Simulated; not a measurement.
## Band gap of PPbS3 (P2_1/c) from density functionals to GW

Wanted: a ladder of band gaps for PPbS3 (P2_1/c), from density functionals to G0W0.

Program: an electronic-structure code. Level of theory: density functionals, hybrids and G0W0, plane waves, PAW. Results are calculated unless marked as measured.

## 1. Starting point

The structure is monoclinic, space group P2_1/c (No. 14). Conventional cell: a = 6.720 Å, b = 7.542 Å, c = 11.402 Å, α = 90.00°, β = 124.42°, γ = 90.00°. Nearest to P lie 3 S at 2.02 to 2.03 Å and 1 P at 2.23 Å. Pb has 8 S at 3.01 to 3.22 Å nearest. Nearest to S lie 1 P at 2.02 Å and 3 Pb at 3.13 to 3.22 Å. S has 1 P at 2.03 Å and 3 Pb at 3.05 to 3.19 Å nearest. Nearest to S lie 1 P at 2.02 Å and 2 Pb at 3.01 to 3.04 Å. Farther neighbours and most contacts between anions are not listed.

The cell and positions are those that the Materials Project relaxed with its own functionals (PBE, PBE+U or r2SCAN), kept fixed. Spin-orbit coupling is left out unless a step names it. The default PAW set here is soft_2. Its files were made with PBE.

## 2. LDA on the 4×4×4 mesh

Levels along a band path and on the mesh show where this functional puts the band edges.

This step: DFT, LDA, plane waves, PAW.

The input, input.yaml:

```yaml
crystal:
  lattice:
    - [6.7201288317, 0.0, 0.0]
    - [0.0, 7.54168117, 0.0]
    - [-6.4445218151, 0.0, 9.405765524]
  atoms:
    - { symbol: P, position: [0.37214592, 0.39146235, 0.93454498] }
    - { symbol: P, position: [0.37214592, 0.10853765, 0.43454498] }
    - { symbol: P, position: [0.62785408, 0.60853765, 0.06545502] }
    - { symbol: P, position: [0.62785408, 0.89146235, 0.56545502] }
    - { symbol: Pb, position: [0.28345885, 0.87921129, 0.74889523] }
    - { symbol: Pb, position: [0.71654115, 0.37921129, 0.75110477] }
    - { symbol: Pb, position: [0.71654115, 0.12078871, 0.25110477] }
    - { symbol: Pb, position: [0.28345885, 0.62078871, 0.24889523] }
    - { symbol: S, position: [0.77680233, 0.80977658, 0.46243223] }
    - { symbol: S, position: [0.41051231, 0.79992893, 0.05934958] }
    - { symbol: S, position: [0.41051231, 0.70007107, 0.55934958] }
    - { symbol: S, position: [0.22319767, 0.30977658, 0.03756777] }
    - { symbol: S, position: [0.1348319, 0.49586517, 0.74069272] }
    - { symbol: S, position: [0.1348319, 0.00413483, 0.24069272] }
    - { symbol: S, position: [0.58948769, 0.20007107, 0.94065042] }
    - { symbol: S, position: [0.22319767, 0.19022342, 0.53756777] }
    - { symbol: S, position: [0.8651681, 0.50413483, 0.25930728] }
    - { symbol: S, position: [0.58948769, 0.29992893, 0.44065042] }
    - { symbol: S, position: [0.8651681, 0.99586517, 0.75930728] }
    - { symbol: S, position: [0.77680233, 0.69022342, 0.96243223] }
kpoints:
  mp_grid: { grid: [4, 4, 4] }
  band_path:
    path:
      - [0.0, 0.0, 0.0]
      - [0.0, 0.5, 0.0]
      - [0.0, 0.5, 0.5]
      - [0.0, 0.0, 0.5]
      - [0.0, 0.0, 0.0]
      - [-0.5, 0.0, 0.5]
      - [-0.5, 0.5, 0.5]
      - [0.0, 0.5, 0.0]
      - [-0.5, 0.5, 0.0]
      - [-0.5, 0.0, 0.0]
      - [0.0, 0.0, 0.0]
    npoints: 10
hamiltonian:
  xc: lda
scf:
  occupations: { method: fermi_dirac, width: 0.02 }
  n_extra_bands: 10
output:
  eigenvalues: true
```

The run is started by

```sh
dft run input.yaml --threads 24 --pin off --max-ram 82944MiB --backend cuda --events-out ev --progress --plain --runs-dir out --devices 1 --max-vram 78GiB
```

Numbers of over 12 decimals in the logs are rounded to 6 here.

The program printed:

```text
scf.n_extra_bands = 10 over 74 filled bands (N_el = 148.0): the run solves 84 bands
GPUs: using 1 of 1 available (devices: 1).
Engine: dft, aarch64-unknown-linux-gnu
Pseudopotentials: kind: paw
Pseudopotential: P, paw, valence charge 5, recommended cutoff 420 eV (normal), P.paw
Pseudopotential: Pb, paw, valence charge 14, recommended cutoff 420 eV (normal), Pb.paw
Pseudopotential: S, paw, valence charge 6, recommended cutoff 420 eV (normal), S.paw
Functional definition: SPW92
  exchange = slater_x
  correlation = pw_c
device memory: the entry about to start is reckoned to put 10.4 GiB on a device that reports 173.1 GiB free (of which the cap on the GPU budget leaves the run 78.0 GiB)
GPU FFT provider: cuFFT
GPU libraries: cuBLAS 13.8.1, cuFFT 12.4.0, cuSOLVER 12.3.2
GPU matrix products: emulated (plane waves: as basis.precision tells), large ones in fixed point in workspaces of 1.00 GiB
Crystal: 20 atoms, lattice volume = 476.694 Å³
Basis set: ecut = 420 eV, 9317 PW (Γ)
Bands: 84, of which v1, the nominal top of the filled ones, is band 74 counted from 1 (73 counted from 0)
Symmetry: 4 space group operations
Space group: P21/c (ITA 14), of the structure as read, at distance tolerance 7.8e-5 Å
k-points: 30 of 64
Non-local potential: P, projectors of the file, l = 0: 2, l = 1: 2, l = 2: 2
Non-local potential: Pb, projectors of the file, l = 0: 2, l = 1: 2, l = 2: 2, l = 3: 2
Non-local potential: S, projectors of the file, l = 0: 2, l = 1: 2, l = 2: 2
PAW form: soft (Blöchl's): semilocal exchange-correlation on the pseudo side does not see the compensation charge
PAW frozen core: P, regenerated for the run's functional, and the local potential with it (the file was generated under x = pbe(κ = 0.804, μ = 0.219515), c = pbe(β = 0.066725))
PAW frozen core: Pb, regenerated for the run's functional, and the local potential with it (the file was generated under x = pbe(κ = 0.804, μ = 0.219515), c = pbe(β = 0.066725))
PAW frozen core: S, regenerated for the run's functional, and the local potential with it (the file was generated under x = pbe(κ = 0.804, μ = 0.219515), c = pbe(β = 0.066725))
PAW one-centre angular grid: P, 110 points (default); XC on 64 Gauss nodes
PAW one-centre angular grid: Pb, 590 points (default); XC on 64 Gauss nodes
PAW one-centre angular grid: S, 110 points (default); XC on 64 Gauss nodes
Initial density: superposition of atomic densities (neutral atoms: chi_scale 0, normalization atom), corrected by the library's trained network
Initial wavefunctions: pseudopotential atomic-orbital guess
GPU buffer pool allocated for 194400 grid points (all kernels)
GPU transforms: local potential and band sums: pruned to the plane-wave sphere, on 45×54×80
Functional: x = slater, c = lda
SCF iter   1: F=—  HF=-59756.084581 eV  |F-HF|=—  |Δ(HF+E_count)|=         —  Δρ=5.91e-3  dr2=1.98e-1  ethr=1.77e-3  ⟨swp⟩=9.5  Hψ=12708  notcnv=0
preconditioner: auto → Resta (q_TF=auto, 2.245 Å⁻¹)  ε∞=4.3  [insulator: Δε(μ)=2.037 eV  Ē_g=11.427 eV  σ=0.020 eV  W_gap=1.00  n_scr=94 (ndim 8)  ℏωp=20.7 eV  f_vac=0.012  D(μ)=0.00/eV (n_scr^D=0)  ε∞_Penn≈4.3]
SCF iter   2: F=—  HF=-59756.035558 eV  |F-HF|=—  |Δ(HF+E_count)|=   4.90e-2  Δρ=2.89e-3  dr2=3.65e-2  ethr=1.34e-4  ⟨swp⟩=2.8  Hψ=4285  notcnv=0  defer=120
SCF iter   3: F=—  HF=-59756.025947 eV  |F-HF|=—  |Δ(HF+E_count)|=   9.61e-3  Δρ=6.65e-4  dr2=2.22e-3  ethr=2.46e-5  ⟨swp⟩=3.9  Hψ=4968  notcnv=0  defer=120
SCF iter   4: F=—  HF=-59756.025590 eV  |F-HF|=—  |Δ(HF+E_count)|=   3.57e-4  Δρ=1.43e-4  dr2=1.13e-4  ethr=1.50e-6  ⟨swp⟩=2.2  Hψ=3863  notcnv=0  defer=120
SCF iter   5: F=—  HF=-59756.025629 eV  |F-HF|=—  |Δ(HF+E_count)|=   3.93e-5  Δρ=4.60e-5  dr2=1.69e-5  ethr=7.66e-8  ⟨swp⟩=2.8  Hψ=5587  notcnv=0  defer=120
SCF iter   6: F=—  HF=-59756.025629 eV  |F-HF|=—  |Δ(HF+E_count)|=   9.63e-7  Δρ=1.55e-5  dr2=2.01e-6  ethr=1.14e-8  ⟨swp⟩=2.0  Hψ=4686  notcnv=0  defer=120
SCF iter   7: F=—  HF=-59756.025628 eV  |F-HF|=—  |Δ(HF+E_count)|=   2.96e-7  Δρ=4.80e-6  dr2=1.61e-7  ethr=1.36e-9  ⟨swp⟩=3.0  Hψ=5648  notcnv=0  defer=120
SCF iter   8: F=-59756.025628 eV  HF=-59756.025628 eV  |F-HF|=1.53e-8  |Δ(HF+E_count)|=   7.25e-9  Δρ=1.42e-6  dr2=2.07e-8  ethr=6.76e-11  ⟨swp⟩=12.2  Hψ=8433  notcnv=0
SCF 1 converged in 8 iterations: F = -59756.025628 eV  dr2 = 2.07e-8
[...]
concurrent solve slots: 21 of 24 are kept, ahead of what memory takes: no pass of the eigensolver takes more rounds on 21
device memory: the entry about to start is reckoned to put 16.2 GiB on a device that reports 173.1 GiB free (of which the cap on the GPU budget leaves the run 78.0 GiB)
NSCF: frozen V_eff on 101 k-points
SCF converged after 8 iterations
Free energy (F): -59756.025628 eV
Harris-Foulkes:  -59756.025628 eV  (|F-HF|=1.53e-8)
Internal energy: -59756.025628 eV  (E = F + TS)
E sigma→0 (E₀):  -59756.025628 eV
Fermi energy:    6.315292 eV
--- Per-component energies (eV) ---
  E_band       = -444.581208
  E_kinetic    = 2723.293367
  E_local      = -7134.938483  (includes V_loc(G=0)·N_el)
  E_nonlocal   = 1908.322977
  E_hartree    = 2658.699072
  E_xc         = -2278.615580
  E_vxc        = -1832.661940  (∫ρ·V_xc dr)
  E_paw        = -49384.349176  (= ΣΔE_a)
  E_vpaw       = -1426.000659  (= ΣTr[D̂ρ^β])
  E_aug_tail   = 0.000218  (compensation charges beyond the density's cutoff)
  E_ewald      = -8250.434945
  E_core_change = 1.996922  (= ΣΔE_core)
  E_smearing   = -0.000000  (= −TS)
  E_closure    = -0.000000  (closes the sum)
  Σ components = -59756.025628   (vs F -59756.025628, Δ=0.00e0)
--- Band table (eV; the first three rows and the last of 30) ---
  k-point 0: bands = [... 70 lower, 5.0783, 5.0808, 5.1245, 5.1723, 7.6203, 7.8549, 8.1589, 8.2430, ... 6 higher]
  k-point 1: bands = [... 70 lower, 4.9056, 5.0569, 5.1648, 5.1943, 7.7709, 8.0017, 8.1927, 8.2940, ... 6 higher]
  k-point 2: bands = [... 70 lower, 4.9967, 4.9967, 5.1328, 5.1328, 8.0422, 8.0422, 8.2294, 8.2294, ... 6 higher]
  k-point 29: bands = [... 70 lower, 4.9097, 4.9097, 5.1801, 5.1801, 8.0917, 8.0917, 8.4356, 8.4356, ... 6 higher]
```

Elapsed: 3.9 s, on 1 × NVIDIA GB200 (shared by 2 runs) with 24 threads of Arm Neoverse V2, shared host; peak memory 1.2 GiB.

This step gave:

| Quantity | Value |
| --- | --- |
| filled bands | 74 |
| gap | 2.071 eV |
| valence top at | k = (-0.150, 0.000, 0.150) |
| conduction bottom at | k = (-0.500, 0.300, 0.000) |
| least direct gap | 2.219 eV |

Over mesh and path the gap is 2.071 eV, from k = (-0.150, 0.000, 0.150) to k = (-0.500, 0.300, 0.000). The least direct gap found is 2.219 eV, at k = (-0.500, 0.350, 0.000). On the 4×4×4 mesh alone the same run gives 2.114 eV, so that mesh misses an edge of LDA: 2.114 − 2.071 = +0.043 eV.

## 3. LDA+SOC on the 4×4×4 mesh

This run has two-component orbitals with spin-orbit coupling.

This step: DFT, LDA with spin-orbit coupling, plane waves, PAW.

Changes to input.yaml since step 2:

```diff
@@ -34,10 +34,10 @@
       - [0.0, 0.0, 0.5]
-      - [0.0, 0.0, 0.0]
       - [-0.5, 0.0, 0.5]
       - [-0.5, 0.5, 0.5]
-      - [0.0, 0.5, 0.0]
       - [-0.5, 0.5, 0.0]
       - [-0.5, 0.0, 0.0]
-      - [0.0, 0.0, 0.0]
-    npoints: 10
+      - [-0.15, 0.0, 0.15]
+      - [-0.5, 0.3, 0.0]
+      - [-0.5, 0.35, 0.0]
+    npoints: 1
 hamiltonian:
@@ -45,4 +45,7 @@
 scf:
-  occupations: { method: fermi_dirac, width: 0.02 }
-  n_extra_bands: 10
+  occupations: { method: fixed }
+  n_extra_bands: 20
+magnetization:
+  noncollinear: true
+  spin_orbit: true
 output:
```

The program printed:

```text
[...]
GPUs: using 1 of 1 available (devices: 1).
[...]
non-collinear run that drives no moment, with spin-orbit: no starting moment large enough to seed its density (crystal.atoms[].spin), no starting occupations that ask for one, no magnetisation constraint and no magnetic field, so the semilocal B_xc is pinned to zero
[...]
Crystal: 20 atoms, lattice volume = 476.694 Å³
Basis set: ecut = 420 eV, 9317 PW (Γ)
Bands: 168, of which v1, the nominal top of the filled ones, is band 148 counted from 1 (147 counted from 0)
Symmetry: 4 space group operations + 4 with time reversal
[...]
k-points: 30 of 64
Projection manifold: j_resolved (fully-relativistic pseudo-atomic orbitals)
[...]
SCF iter   1: F=—  HF=-59904.931304 eV  |F-HF|=—  |Δ(HF+E_count)|=         —  Δρ=3.61e-2  dr2=7.51e0  dr2_m=0.00e0 (ungated)  ethr=3.10e-3  |M|=0.00e0 ∫|m|=0.00e0 μB  |m|>n=0.0e0 m-floor=0.0e0 τ_xc=0.0e0  β_m=0.30  ⟨swp⟩=5.0  Hψ=12114  notcnv=0  defer=404
[...]
spin=Noncollinear: Resta preconditioning applied to the charge; magnetization (m_x, m_y, m_z) channels mix plain (no charge-response kernel on spin).
SCF iter   2: F=—  HF=-59903.518284 eV  |F-HF|=—  |Δ(HF+E_count)|=    1.41e0  Δρ=2.47e-2  dr2=3.16e0  dr2_m=0.00e0 (ungated)  ethr=3.10e-3  |M|=0.00e0 ∫|m|=0.00e0 μB  |m|>n=0.0e0 m-floor=0.0e0 τ_xc=0.0e0  β_m=0.58  ⟨swp⟩=1.0  Hψ=2971  notcnv=0  defer=446
[...]
SCF iter   4: F=—  HF=-59902.608412 eV  |F-HF|=—  |Δ(HF+E_count)|=   8.63e-3  Δρ=1.18e-3  dr2=2.19e-2  dr2_m=0.00e0 (ungated)  ethr=4.53e-5  |M|=0.00e0 ∫|m|=0.00e0 μB  |m|>n=0.0e0 m-floor=0.0e0 τ_xc=0.0e0  β_m=0.70  ⟨swp⟩=3.0  Hψ=5896  notcnv=0  defer=480
[...]
SCF 1 converged in 9 iterations: F = -59902.603831 eV  dr2 = 1.11e-8
[...]
SCF converged after 9 iterations
[...]
```

Run time: 4.5 s. Hardware: 1 × NVIDIA GB200 (shared by 2 runs) with 24 threads; peak memory 2 GiB.

This step gave:

```yaml
gap: 1.813 eV
valence_top_at: k = (-0.150, 0.000, 0.150)
conduction_bottom_at: k = (-0.500, 0.000, 0.250)
least_direct_gap: 1.930 eV
```

Over mesh and listed points the gap is 1.813 eV, from k = (-0.150, 0.000, 0.150) to k = (-0.500, 0.000, 0.250). The least direct gap found is 1.930 eV, at k = (-0.500, 0.000, 0.250). On the 4×4×4 mesh alone the same run gives 1.836 eV, so that mesh misses an edge of LDA+SOC: 1.836 − 1.813 = +0.023 eV. LDA+SOC against LDA: 1.813 − 2.071 = −0.258 eV. Mesh, set of files and cutoff are the same, but the conduction bottom lies at another k point, so this need not be the shift of one pair of states. The spin-orbit run sees mesh and listed points alone, so its gap is an upper bound: the coupling can move an edge off these points, and the change over the zone, its sign included where it is small, is not known.

## 4. HSE06 on the 4×2×2 mesh

HSE06 mixes in a quarter of exact exchange at short range.

This step: DFT, HSE06, plane waves, PAW.

Changes to input.yaml since step 3:

```diff
@@ -27,3 +27,3 @@
 kpoints:
-  mp_grid: { grid: [4, 4, 4] }
+  mp_grid: { grid: [4, 2, 2] }
   band_path:
@@ -43,9 +43,6 @@
 hamiltonian:
-  xc: lda
+  xc: hse06
 scf:
   occupations: { method: fixed }
-  n_extra_bands: 20
-magnetization:
-  noncollinear: true
-  spin_orbit: true
+  n_extra_bands: 10
 output:
```

The program printed:

```text
[...]
GPUs: using 1 of 1 available (devices: 1).
[...]
davidson cushion auto → on  (no smearing: the cushion is to keep the highest requested band from converging to the state above it; pin scf.eigensolver.cushion to override)
[...]
Crystal: 20 atoms, lattice volume = 476.694 Å³
Basis set: ecut = 420 eV, 9317 PW (Γ)
Bands: 84, of which v1, the nominal top of the filled ones, is band 74 counted from 1 (73 counted from 0)
[...]
Stability not checked: this state was not tested for a lower state beside it, because the functional holds exact exchange (a hybrid, or Hartree-Fock), whose exchange loop this test does not read (fock_operator; see scf.lower_state_search)
Free energy (F): -61504.641576 eV
Frozen-core exchange: fock
[...]
Internal energy: -61504.641576 eV  (E = F + TS)
E sigma→0 (E₀):  -61504.641576 eV
Fermi energy:    4.985489 eV
[...]
--- Band table (eV; the first three rows and the last of 12) ---
[...]
```

The job ended after 23 s (1 × NVIDIA GB200 (shared by 2 runs) with 24 threads; peak memory 2.8 GiB; 3.9 min of CPU time).

Numbers from this step:

```
gap                     : 3.004 eV
valence top at          : k = (0.250, -0.500, -0.500)
conduction bottom at    : k = (-0.500, 0.300, 0.000)
least direct gap        : 3.146 eV
exact-exchange fraction : 0.25
```

Over mesh and listed points the gap is 3.004 eV, from k = (0.250, -0.500, -0.500) to k = (-0.500, 0.300, 0.000). The least direct gap found is 3.146 eV, at k = (-0.500, 0.350, 0.000). On the 4×2×2 mesh alone the same run gives 3.089 eV, so that mesh misses an edge of HSE06: 3.089 − 3.004 = +0.085 eV. HSE06 against LDA: 3.004 − 2.071 = +0.933 eV. The runs also differ in mesh (4×4×4 and 4×2×2), and the valence top lies at another k point, so how much of this comes from the functional alone is not known.

## 5. PBE0 on the 4×2×2 mesh

PBE0 mixes in a quarter of exact exchange at all distances.

This step: DFT, PBE0, plane waves, PAW.

Changes to input.yaml since step 4:

```diff
@@ -43,3 +43,3 @@
 hamiltonian:
-  xc: hse06
+  xc: pbe0
 scf:
```

The program printed:

```text
[...]
GPUs: using 1 of 1 available (devices: 1).
[...]
Crystal: 20 atoms, lattice volume = 476.694 Å³
Basis set: ecut = 420 eV, 9317 PW (Γ)
Bands: 84, of which v1, the nominal top of the filled ones, is band 74 counted from 1 (73 counted from 0)
Symmetry: 4 space group operations
[...]
k-points: 12 of 16
[...]
SCF 3 converged in 6 iterations: F = -61495.559537 eV  dr2 = 4.05e-8
[...]
Free energy (F): -61495.559538 eV
Frozen-core exchange: fock
[...]
Internal energy: -61495.559538 eV  (E = F + TS)
E sigma→0 (E₀):  -61495.559538 eV
Fermi energy:    4.633342 eV
[...]
--- Band table (eV; the first three rows and the last of 12) ---
[...]
```

The job ended after 23 s (1 × NVIDIA GB200 (shared by 2 runs) with 24 threads; peak memory 2.8 GiB; 4 min of CPU time).

This step gave:

```
gap                     : 3.671 eV
valence top at          : k = (0.250, -0.500, -0.500)
conduction bottom at    : k = (-0.500, 0.300, 0.000)
least direct gap        : 3.813 eV
exact-exchange fraction : 0.25
```

Over mesh and listed points the gap is 3.671 eV, from k = (0.250, -0.500, -0.500) to k = (-0.500, 0.300, 0.000). The least direct gap found is 3.813 eV, at k = (-0.500, 0.350, 0.000). On the 4×2×2 mesh alone the same run gives 3.764 eV, so that mesh misses an edge of PBE0: 3.764 − 3.671 = +0.093 eV. PBE0 against HSE06: 3.671 − 3.004 = +0.667 eV, with the same mesh, files and cutoff, and both edges at the same k points.

## 6. G0W0@LDA, 2×2×2 mesh, 924 empty bands, screening to 90 eV

G0W0 replaces the xc potential by a self-energy built once from the orbitals of the start. Levels are corrected in the window of bands that the input names, at points of the mesh.

This step: G0W0 on LDA, plane waves, PAW.

Changes to input.yaml since step 5:

```diff
@@ -27,23 +27,12 @@
 kpoints:
-  mp_grid: { grid: [4, 2, 2] }
-  band_path:
-    path:
-      - [0.0, 0.0, 0.0]
-      - [0.0, 0.5, 0.0]
-      - [0.0, 0.5, 0.5]
-      - [0.0, 0.0, 0.5]
-      - [-0.5, 0.0, 0.5]
-      - [-0.5, 0.5, 0.5]
-      - [-0.5, 0.5, 0.0]
-      - [-0.5, 0.0, 0.0]
-      - [-0.15, 0.0, 0.15]
-      - [-0.5, 0.3, 0.0]
-      - [-0.5, 0.35, 0.0]
-    npoints: 1
+  mp_grid: { grid: [2, 2, 2] }
 hamiltonian:
-  xc: pbe0
+  xc: lda
 scf:
   occupations: { method: fixed }
-  n_extra_bands: 10
-output:
-  eigenvalues: true
+gw:
+  n_empty_bands: 924
+  ecut_chi: 90.0
+  qp_bands: [v4, c4]
+  qp_kpoints: band_edges
+  screening: { model: contour_deformation }
```

The program printed:

```text
GPUs: using 1 of 1 available (devices: 1).
[...]
Crystal: 20 atoms, lattice volume = 476.694 Å³
Basis set: ecut = 420 eV, 9317 PW (Γ)
Bands: 94, of which v1, the nominal top of the filled ones, is band 74 counted from 1 (73 counted from 0)
Symmetry: 4 space group operations
[...]
k-points: 8
[...]
1    76      8.0417    -8.6395    -3.7948   -13.0552  0.7759     8.6685     8.6626  root
     1    77      8.2289    -8.9650    -3.9008   -13.5201  0.7722     8.8899     8.8831  root
[...]
7    75      8.0922    -8.9323    -3.6796   -13.1953  0.7749     8.6809     8.6756  root
     7    76      8.0922    -8.9323    -3.6796   -13.1953  0.7749     8.6809     8.6756  root
     7    77      8.4362    -8.3660    -3.8833   -12.8492  0.7732     9.0420     9.0360  root
     7    78      8.4362    -8.3660    -3.8833   -12.8492  0.7732     9.0420     9.0360  root
[key lines of the parts left out:]
SCF converged after 7 iterations
```

Run time: 16 s. Hardware: 1 × NVIDIA GB200 (shared by 2 runs) with 24 threads; peak memory 3.7 GiB.

Numbers from this step:

```
bands summed                                    : 998
RPA ε∞ on this mesh (eigenvalues)               : 7.569, 7.899, 8.135
plane waves in the screening matrix             : 927
G0W0 gap over the corrected points              : 3.089 eV
k of the valence top                            : 0, -0.5, 0
k of the conduction bottom                      : -0.5, 0, 0
starting gap on the mesh                        : 2.249 eV
Z at the valence top                            : 0.7444
Z at the conduction bottom                      : 0.7782
least direct G0W0 gap over the corrected points : 3.122 eV
```

Over all 8 irreducible mesh points the G0W0 gap is 3.089 eV, from k = (0.000, -0.500, 0.000) to k = (-0.500, 0.000, 0.000). The LDA gap of this run on the mesh is 2.249 eV. The two states that bound the G0W0 gap lie that far apart at the start, so the correction of the gap is 3.089 − 2.249 = +0.840 eV.

(Part 1 of 2 ends here.)

[Paths, hosts, dates, memory and timing lines, banners, echoed tables and standing remarks are left out of the program output.]

[Logs are printed without paths, hosts, clocks, repeated set-up lines and the standing remarks that a program may print on its own settings, such as how far it seeks lower states.]

[Runs of the session that timed out or met a known fault of the program may be left out.]

[Cells called generated may have been cut or substituted from an entry of the Crystallography Open Database or the Materials Project.]

[Hosts, paths, dates, database ids (printed as entryN), source tags and the programs' standing remarks are cut or masked in the printed files.]

[Where an RPA ε∞ is given, it is that of the G0W0 mesh and is not shown converged in it. Names of k-points follow the symmetry that the program found, which can be lower than the space group named. Band edges on a path are those of the sampled points; other points can move an edge, and change direct to indirect where valleys lie close.]

[Hybrid gaps are those of their k-mesh and are not shown converged in it.]
